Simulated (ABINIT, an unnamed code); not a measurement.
# Lattice dynamics of H (I4/mmm) in two programs, part 3 of 5

How does H (I4/mmm) vibrate, and is this structure a minimum?

ABINIT 10.8.3; DFT LDA, scalar-relativistic, plane waves, PseudoDojo norm-conserving pseudopotentials.

So far. Step 4 (Self-consistent run for the response): The cell stands at -0.23 GPa: the relaxation ran with a smoothed cutoff, and the difference is a stress of the finite basis. Step 6 (Zone-centre response): The acoustic modes at Γ come out as far as 0.3 cm⁻¹ from zero, where they should vanish, a small numerical error; the Born charges miss their sum rule by 1.6e-4 e, which is good. The relaxed cell has a = 2.820, c = 3.855 Å (conventional setting).

### 8. Interpolated phonon bands

anaddb transforms the dynamical matrices to force constants, with the dipole-dipole part treated apart, and back along the path; points of the mesh come back as solved, but for the sum rule and, in polar crystals, the LO-TO term at Γ; the rest is interpolation.

File anaddb.abi:

```
ddb_filepath "all_DDB"
output_file "anaddb.abo"
outdata_prefix "anaddb"
ifcflag 1
ngqpt 4 4 4
nqshft 1
q1shft 0.0 0.0 0.0
asr 1
chneut 1
dipdip 1
dipquad 0
quadquad 0
enunit 0
eivec 0
nph1l 94
qph1l 
    0.0 0.0 5.0d-06 1.0
    0.0 0.0 0.05 1.0
    0.0 0.0 0.1 1.0
    0.0 0.0 0.15 1.0
    0.0 0.0 0.2 1.0
    0.0 0.0 0.25 1.0
    0.0 0.0 0.3 1.0
    0.0 0.0 0.35 1.0
    0.0 0.0 0.4 1.0
    0.0 0.0 0.45 1.0
    0.0 0.0 0.5 1.0
    0.025 0.025 0.475 1.0
    0.05 0.05 0.45 1.0
    0.075 0.075 0.425 1.0
    0.1 0.1 0.4 1.0
    0.125 0.125 0.375 1.0
    0.15 0.15 0.35 1.0
    0.175 0.175 0.325 1.0
    0.2 0.2 0.3 1.0
    0.225 0.225 0.275 1.0
    0.25 0.25 0.25 1.0
    0.225 0.275 0.225 1.0
    0.2 0.3 0.2 1.0
    0.175 0.325 0.175 1.0
    0.15 0.35 0.15 1.0
    0.125 0.375 0.125 1.0
    0.1 0.4 0.1 1.0
    0.075 0.425 0.075 1.0
    0.05 0.45 0.05 1.0
    0.025 0.475 0.025 1.0
    0.0 0.5 0.0 1.0
    0.0 0.45 0.0 1.0
    0.0 0.4 0.0 1.0
    0.0 0.35 0.0 1.0
    0.0 0.3 0.0 1.0
    0.0 0.25 0.0 1.0
    0.0 0.2 0.0 1.0
    0.0 0.15 0.0 1.0
    0.0 0.1 0.0 1.0
    0.0 0.05 0.0 1.0
    5.0d-06 5.0d-06 -5.0d-06 1.0
    0.05 0.05 -0.05 1.0
    0.1 0.1 -0.1 1.0
    0.15 0.15 -0.15 1.0
    0.2 0.2 -0.2 1.0
    0.25 0.25 -0.25 1.0
    0.3 0.3 -0.3 1.0
    0.35 0.35 -0.35 1.0
    0.4 0.4 -0.4 1.0
    0.45 0.45 -0.45 1.0
    0.5 0.5 -0.5 1.0
    0.4883743 0.5116257 -0.4883743 1.0
    0.47674861 0.52325139 -0.47674861 1.0
    0.46512291 0.53487709 -0.46512291 1.0
    0.45349721 0.54650279 -0.45349721 1.0
    0.44187152 0.55812848 -0.44187152 1.0
    0.43024582 0.56975418 -0.43024582 1.0
    0.41862012 0.58137988 -0.41862012 1.0
    0.40699443 0.59300557 -0.40699443 1.0
    0.39536873 0.60463127 -0.39536873 1.0
    0.38374303 0.61625697 -0.38374303 1.0
    -0.38374303 0.38374303 0.38374303 1.0
    -0.34536873 0.34536873 0.34536873 1.0
    -0.30699443 0.30699443 0.30699443 1.0
    -0.26862012 0.26862012 0.26862012 1.0
    -0.23024582 0.23024582 0.23024582 1.0
    -0.19187152 0.19187152 0.19187152 1.0
    -0.15349721 0.15349721 0.15349721 1.0
    -0.11512291 0.11512291 0.11512291 1.0
    -0.07674861 0.07674861 0.07674861 1.0
    -0.0383743 0.0383743 0.0383743 1.0
    -3.84e-06 3.84e-06 3.84e-06 1.0
    0.0 0.0 0.5 1.0
    -0.02674861 0.02674861 0.5 1.0
    -0.05349721 0.05349721 0.5 1.0
    -0.08024582 0.08024582 0.5 1.0
    -0.10699443 0.10699443 0.5 1.0
    -0.13374303 0.13374303 0.5 1.0
    -0.16049164 0.16049164 0.5 1.0
    -0.18724024 0.18724024 0.5 1.0
    -0.21398885 0.21398885 0.5 1.0
    -0.24073746 0.24073746 0.5 1.0
    -0.26748606 0.26748606 0.5 1.0
    0.5 0.5 -0.26748606 1.0
    0.5 0.5 -0.29073746 1.0
    0.5 0.5 -0.31398885 1.0
    0.5 0.5 -0.33724024 1.0
    0.5 0.5 -0.36049164 1.0
    0.5 0.5 -0.38374303 1.0
    0.5 0.5 -0.40699443 1.0
    0.5 0.5 -0.43024582 1.0
    0.5 0.5 -0.45349721 1.0
    0.5 0.5 -0.47674861 1.0
    0.5 0.5 -0.5 1.0
```

File mrgddb.in:

```
all_DDB
merged
13
dfpt_gammao_DS2_DDB
dfpt_qo_DS1_DDB
dfpt_qo_DS2_DDB
dfpt_qo_DS3_DDB
dfpt_qo_DS4_DDB
dfpt_qo_DS5_DDB
dfpt_qo_DS6_DDB
dfpt_qo_DS7_DDB
dfpt_qo_DS8_DDB
dfpt_qo_DS9_DDB
dfpt_qo_DS10_DDB
dfpt_qo_DS11_DDB
dfpt_qo_DS12_DDB
```

Launch:

```bash
> mrgddb < mrgddb.in > mrgddb.log
> OMP_NUM_THREADS=1 anaddb anaddb.abi > anaddb.log
```

anaddb.abo, the main output file:

```text
[banners, grids, parts of the stress and lines that vanish by symmetry left out]
-outvars_anaddb: echo values of input variables ----------------------

 Flags :
[...]
Dielectric Tensor and Effective Charges
[...]
Effective charge tensors after
[...]
Phonon wavevector (reduced coordinates) :  0.00000  0.00000  0.00001
 Phonon energies in Hartree :
[...]
Phonon frequencies in cm-1    :
-  4.132955E-03  4.439915E-03  5.258644E-03  2.169671E+02  2.169671E+02
-  4.075366E+03
[...]
Phonon wavevector (reduced coordinates) :  0.00000  0.00000  0.05000
 Phonon energies in Hartree :
[...]
Phonon frequencies in cm-1    :
-  4.076320E+01  4.381752E+01  5.203837E+01  2.132516E+02  2.209249E+02
-  4.075958E+03
[...]
Phonon wavevector (reduced coordinates) :  0.00000  0.00000  0.10000
 Phonon energies in Hartree :
[...]
Phonon frequencies in cm-1    :
-  8.094822E+01  8.514802E+01  1.030168E+02  2.015798E+02  2.313092E+02
-  4.077691E+03
[...]
Phonon wavevector (reduced coordinates) :  0.00000  0.00000  0.15000
 Phonon energies in Hartree :
[...]
Phonon frequencies in cm-1    :
-  1.190663E+02  1.196627E+02  1.517035E+02  1.825215E+02  2.449170E+02
-  4.080437E+03
[...]
Phonon wavevector (reduced coordinates) :  0.00000  0.00000  0.20000
 Phonon energies in Hartree :
[...]
Phonon frequencies in cm-1    :
-  1.165587E+02  1.556120E+02  1.784603E+02  1.966608E+02  2.590768E+02
-  4.083953E+03
[...]
Phonon wavevector (reduced coordinates) :  0.00000  0.00000  0.25000
 Phonon energies in Hartree :
[...]
Phonon frequencies in cm-1    :
-  3.495187E+01  1.873075E+02  2.015519E+02  2.363946E+02  2.727179E+02
-  4.087891E+03
  Phonon wavevector (reduced coordinates) :  0.00000  0.00000  0.30000
 Phonon energies in Hartree :
[...]
Phonon frequencies in cm-1    :
- -1.138614E+02  2.134556E+02  2.251400E+02  2.696207E+02  2.858971E+02
-  4.091830E+03
  Phonon wavevector (reduced coordinates) :  0.00000  0.00000  0.35000
 Phonon energies in Hartree :
[...]
Phonon frequencies in cm-1    :
- -1.596064E+02  2.333211E+02  2.444344E+02  2.955087E+02  2.985900E+02
-  4.095350E+03
  Phonon wavevector (reduced coordinates) :  0.00000  0.00000  0.40000
 Phonon energies in Hartree :
[...]
Phonon frequencies in cm-1    :
- -1.862675E+02  2.468682E+02  2.585620E+02  3.098151E+02  3.137708E+02
-  4.098100E+03
  Phonon wavevector (reduced coordinates) :  0.00000  0.00000  0.45000
 Phonon energies in Hartree :
[...]
Phonon frequencies in cm-1    :
- -2.003165E+02  2.545867E+02  2.671723E+02  3.177481E+02  3.245387E+02
-  4.099838E+03
  Phonon wavevector (reduced coordinates) :  0.00000  0.00000  0.50000
 Phonon energies in Hartree :
[...]
Phonon frequencies in cm-1    :
- -2.046746E+02  2.570725E+02  2.700659E+02  3.206319E+02  3.280846E+02
-  4.100431E+03
  Phonon wavevector (reduced coordinates) :  0.02500  0.02500  0.47500
 Phonon energies in Hartree :
[...]
Phonon frequencies in cm-1    :
- -2.020251E+02  2.571627E+02  2.697850E+02  3.196817E+02  3.275249E+02
-  4.100401E+03
  Phonon wavevector (reduced coordinates) :  0.05000  0.05000  0.45000
 Phonon energies in Hartree :
[...]
Phonon frequencies in cm-1    :
- -1.940324E+02  2.574054E+02  2.689626E+02  3.168090E+02  3.258671E+02
-  4.100314E+03
  Phonon wavevector (reduced coordinates) :  0.07500  0.07500  0.42500
 Phonon energies in Hartree :
[...]
Phonon frequencies in cm-1    :
- -1.805046E+02  2.576983E+02  2.676604E+02  3.119819E+02  3.231761E+02
-  4.100185E+03
[...]
-  4.748795E+01  4.748795E+01  5.694007E+01  2.159533E+02  2.159533E+02
-  4.076845E+03
[...]
Phonon wavevector (reduced coordinates) :  0.10000  0.10000 -0.10000
 Phonon energies in Hartree :
[...]
Phonon frequencies in cm-1    :
-  9.205017E+01  9.205017E+01  1.121322E+02  2.099069E+02  2.099069E+02
-  4.081161E+03
[...]
Phonon wavevector (reduced coordinates) :  0.15000  0.15000 -0.15000
 Phonon energies in Hartree :
[...]
Phonon frequencies in cm-1    :
-  1.311525E+02  1.311525E+02  1.639487E+02  1.925908E+02  1.925908E+02
-  4.087914E+03
  Phonon wavevector (reduced coordinates) :  0.20000  0.20000 -0.20000
 Phonon energies in Hartree :
[...]
Phonon frequencies in cm-1    :
-  1.502859E+02  1.502859E+02  1.712855E+02  1.712855E+02  2.109186E+02
-  4.096376E+03
  Phonon wavevector (reduced coordinates) :  0.25000  0.25000 -0.25000
 Phonon energies in Hartree :
[...]
Phonon frequencies in cm-1    :
-  8.973973E+01  8.973973E+01  1.958715E+02  1.958715E+02  2.517196E+02
-  4.105569E+03
  Phonon wavevector (reduced coordinates) :  0.30000  0.30000 -0.30000
 Phonon energies in Hartree :
[...]
Phonon frequencies in cm-1    :
- -8.724820E+01 -8.724820E+01  2.199138E+02  2.199138E+02  2.852513E+02
-  4.114476E+03
  Phonon wavevector (reduced coordinates) :  0.35000  0.35000 -0.35000
 Phonon energies in Hartree :
[...]
Phonon frequencies in cm-1    :
[...]
Phonon wavevector (reduced coordinates) :  0.50000  0.50000 -0.47675
 Phonon energies in Hartree :
[...]
Phonon frequencies in cm-1    :
- -1.893971E+02 -1.873750E+02  2.699402E+02  2.704636E+02  3.413912E+02
-  4.133101E+03
  Phonon wavevector (reduced coordinates) :  0.50000  0.50000 -0.50000
 Phonon energies in Hartree :
[...]
Phonon frequencies in cm-1    :
- -1.893851E+02 -1.893851E+02  2.701183E+02  2.701183E+02  3.417917E+02
-  4.133298E+03
-
```

This step gave:

```
lowest frequency on the path : -204.7 cm⁻¹
```

Anaddb, dipole-dipole term. The phonon branches at the labelled points (cm⁻¹):

| point | branch 1 | branch 2 | branch 3 | branch 4 | branch 5 | branch 6 |
| --- | --- | --- | --- | --- | --- | --- |
| Γ | 0 | 0 | 0 | 217 | 217 | 4075 |
| halfway | 35 | 187 | 202 | 236 | 273 | 4088 |
| X | -205 | 257 | 270 | 321 | 328 | 4100 |
| halfway | -134 | 257 | 264 | 297 | 315 | 4100 |
| P | 181 | 181 | 258 | 290 | 290 | 4100 |
| halfway | 136 | 219 | 226 | 252 | 318 | 4100 |
| N | 82 | 192 | 193 | 282 | 333 | 4100 |
| halfway | 136 | 138 | 164 | 241 | 259 | 4088 |
| Γ | 0 | 0 | 0 | 217 | 217 | 4075 |
| halfway | 90 | 90 | 196 | 196 | 252 | 4106 |
| M | -189 | -189 | 270 | 270 | 342 | 4133 |
| halfway | -180 | -174 | 266 | 276 | 337 | 4131 |
| S | -153 | -126 | 252 | 290 | 322 | 4124 |
| jump to S0 | -153 | -126 | 252 | 290 | 322 | 4124 |
| halfway | 123 | 147 | 191 | 244 | 262 | 4092 |
| Γ | 0 | 0 | 0 | 217 | 217 | 4075 |
| jump to X | -205 | 257 | 270 | 321 | 328 | 4100 |
| halfway | -203 | 254 | 267 | 295 | 317 | 4105 |
| R | -196 | 156 | 257 | 295 | 311 | 4118 |
| jump to G | -196 | 156 | 257 | 295 | 311 | 4118 |
| halfway | -190 | -134 | 266 | 278 | 332 | 4129 |
| M | -189 | -189 | 270 | 270 | 342 | 4133 |

The phonon branches as a text plot (rows in cm⁻¹; labels by their first letter):

```
   4043 |********************************************************
   3862 |
   3681 |
   3501 |
   3320 |
   3139 |
   2958 |
   2778 |
   2597 |
   2416 |
   2235 |
   2055 |
   1874 |
   1693 |
   1512 |
   1332 |
   1151 |
    970 |
    789 |
    609 |
    428 |                                  ***                  *
    247 |********************************************************
     66 |*****      **  ****************         ********    *
   -114 |     ******                    *********        ********
         Γ       X   P      N      Γ        M S|S      Γ|X  R|G M
```

The path dips to 205i cm⁻¹.

### 9. Density of states

Sums over the zone need many more wavevectors than were solved, so the interpolation is sampled on a dense mesh.

File anaddb.abi:

```
ddb_filepath "all_DDB"
output_file "anaddb.abo"
outdata_prefix "anaddb"
ifcflag 1
ngqpt 4 4 4
nqshft 1
q1shft 0.0 0.0 0.0
asr 1
chneut 1
dipdip 1
dipquad 0
quadquad 0
prtdos 2
ng2qpt 20 20 23
dosdeltae 4.5563e-06
ntemper 11
temperinc 100.0
tempermin 0.0
```

Launch:

```bash
> OMP_NUM_THREADS=1 anaddb anaddb.abi > anaddb.log
```

anaddb.abo, the main output file:

```text
[banners, grids, parts of the stress and lines that vanish by symmetry left out]
-outvars_anaddb: echo values of input variables ----------------------

 Flags :
     ifcflag         1
 Miscellaneous information :
         asr         1
 Interatomic Force Constants Inputs :
      dipdip         1
     dipquad         0
    quadquad         0
      ifcana         0
      ifcout         0
 Description of grid 1 :
        brav         1
       ngqpt         4         4         4
      nqshft         1
      q1shft
                     0.00000000E+00  0.00000000E+00  0.00000000E+00
 Phonon DOS information :
   dosdeltae  4.55630000E-06
    dossmear  4.55633525E-06
 Description of grid 2 (Fourier interp. or BZ sampling):
      ng2qpt        20        20        23
      ngrids         4
      q2shft         0.00000000E+00  0.00000000E+00  0.00000000E+00

================================================================================

 read the DDB information and perform some checks

  ==== Info on the Cryst% object ====
 Real(R)+Recip(G) space primitive vectors, cartesian coordinates (Bohr,Bohr^-1):
 R(1)= -2.6643478  2.6643478  3.6427163  G(1)=  0.0000000  0.1876632  0.1372602
 R(2)=  2.6643478 -2.6643478  3.6427163  G(2)=  0.1876632  0.0000000  0.1372602
 R(3)=  2.6643478  2.6643478 -3.6427163  G(3)=  0.1876632  0.1876632  0.0000000
 Unit cell volume ucvol=  1.0343492E+02 bohr^3
 Angles (23,13,12)=  1.18888378E+02  1.18888378E+02  9.19364162E+01 degrees
 Time-reversal symmetry is present
 Reduced atomic positions [iatom, xred, symbol]:
    1)    0.9001183  0.9001183 -0.0000000   H
    2)    0.0998817  0.0998817 -0.0000000   H

 DDB file with 13 blocks has been read.

================================================================================

 Dielectric Tensor and Effective Charges

 anaddb : Zero the imaginary part of the Dynamical Matrix at Gamma,
   and impose the ASR on the effective charges

 The violation of the charge neutrality conditions
 by the effective charges is as follows :
    atom        electric field
 displacement     direction
       1               1        0.000159        0.000000
       1               2       -0.000000        0.000000
       1               3        0.000000        0.000000
       2               1       -0.000000        0.000000
       2               2        0.000159        0.000000
       2               3        0.000000        0.000000
       3               1       -0.000000        0.000000
       3               2        0.000000        0.000000
       3               3        0.000112        0.000000

 Effective charge tensors after
 imposition of the charge neutrality (if requested by user),
 and eventual restriction to some part :
   atom    displacement
         1         1    0.000000E+00    0.000000E+00    0.000000E+00
         1         2    0.000000E+00    0.000000E+00    0.000000E+00
         1         3    0.000000E+00    0.000000E+00    0.000000E+00
         2         1    0.000000E+00    0.000000E+00    0.000000E+00
         2         2    0.000000E+00    0.000000E+00    0.000000E+00
         2         3    0.000000E+00    0.000000E+00    0.000000E+00
 Now, the imaginary part of the dynamical matrix is zeroed

================================================================================

 Calculation of the interatomic forces

       Homogeneous q point set in the B.Z.
 Grid q points  :       64
  1)   0.00000000E+00  0.00000000E+00  0.00000000E+00
  2)   2.50000000E-01  0.00000000E+00  0.00000000E+00
  3)   5.00000000E-01  0.00000000E+00  0.00000000E+00
  4)  -2.50000000E-01  0.00000000E+00  0.00000000E+00
  5)   0.00000000E+00  2.50000000E-01  0.00000000E+00
  6)   2.50000000E-01  2.50000000E-01  0.00000000E+00
  7)   5.00000000E-01  2.50000000E-01  0.00000000E+00
  8)  -2.50000000E-01  2.50000000E-01  0.00000000E+00
  9)   0.00000000E+00  5.00000000E-01  0.00000000E+00
 10)   2.50000000E-01  5.00000000E-01  0.00000000E+00
 11)   5.00000000E-01  5.00000000E-01  0.00000000E+00
 12)  -2.50000000E-01  5.00000000E-01  0.00000000E+00
 13)   0.00000000E+00 -2.50000000E-01  0.00000000E+00
 14)   2.50000000E-01 -2.50000000E-01  0.00000000E+00
[...]
58)   2.50000000E-01  5.00000000E-01 -2.50000000E-01
 59)   5.00000000E-01  5.00000000E-01 -2.50000000E-01
 60)  -2.50000000E-01  5.00000000E-01 -2.50000000E-01
 61)   0.00000000E+00 -2.50000000E-01 -2.50000000E-01
 62)   2.50000000E-01 -2.50000000E-01 -2.50000000E-01
 63)   5.00000000E-01 -2.50000000E-01 -2.50000000E-01
 64)  -2.50000000E-01 -2.50000000E-01 -2.50000000E-01

 The interatomic forces have been obtained

================================================================================

 Calculation of phonon density of states

 Average speed of sound partial sums:     0.3756748135E-02 (at units)
-                                   =           8.2186 [km/s]

 Debye frequency from partial sums:     0.3119416384E-02 (Ha)
-                                 =     0.2052477382E+02 (THz)
-Debye temperature from partial sums:     0.9850337861E+03 (K)

 Average speed of sound:     0.4312693604E-04 (at units)
-                      =           0.0943 [km/s]

 Debye frequency from DOS:     0.3581045789E-04 (Ha)
-                        =     0.2356214940E+00 (THz)
-Debye temperature from DOS:     0.1130804823E+02 (K)

-
```

This step gave:

```yaml
share_of_modes_beyond_3i_cm_minus1_on_the_dense_interpolated_mesh: 0.0867
```

The phonon density of states has structure finer than the step of the table below, so its rows give means over 100 cm⁻¹, whole bins alone (the curve runs from -235 to 4144 cm⁻¹). Peaks (cm⁻¹: height): 258.3: 0.0286, 316.3: 0.0227, 4086.3: 0.0184.

Tetrahedra. Phonon density of states against wavenumber; means over each step:

wavenumber (cm⁻¹), phonon density of states (1/cm⁻¹/cell) and a bar:
```
     -100     0.0027 ####
        0     0.0015 ##
      100     0.0061 #########
      200     0.0200 ##############################
      300     0.0178 ###########################
      400     0.0001 
      500     0.0000
```

(Part 3 of 5 ends here.)

[Host names and launcher messages were left out of these logs when they were recorded.]

[Logs are printed without paths, hosts, clocks, repeated set-up lines and the standing remarks that a program may print on its own settings, such as how far it seeks lower states.]

[Hosts, paths, dates, database ids (printed as entryN), source tags and the programs' standing remarks are cut or masked in the printed files.]
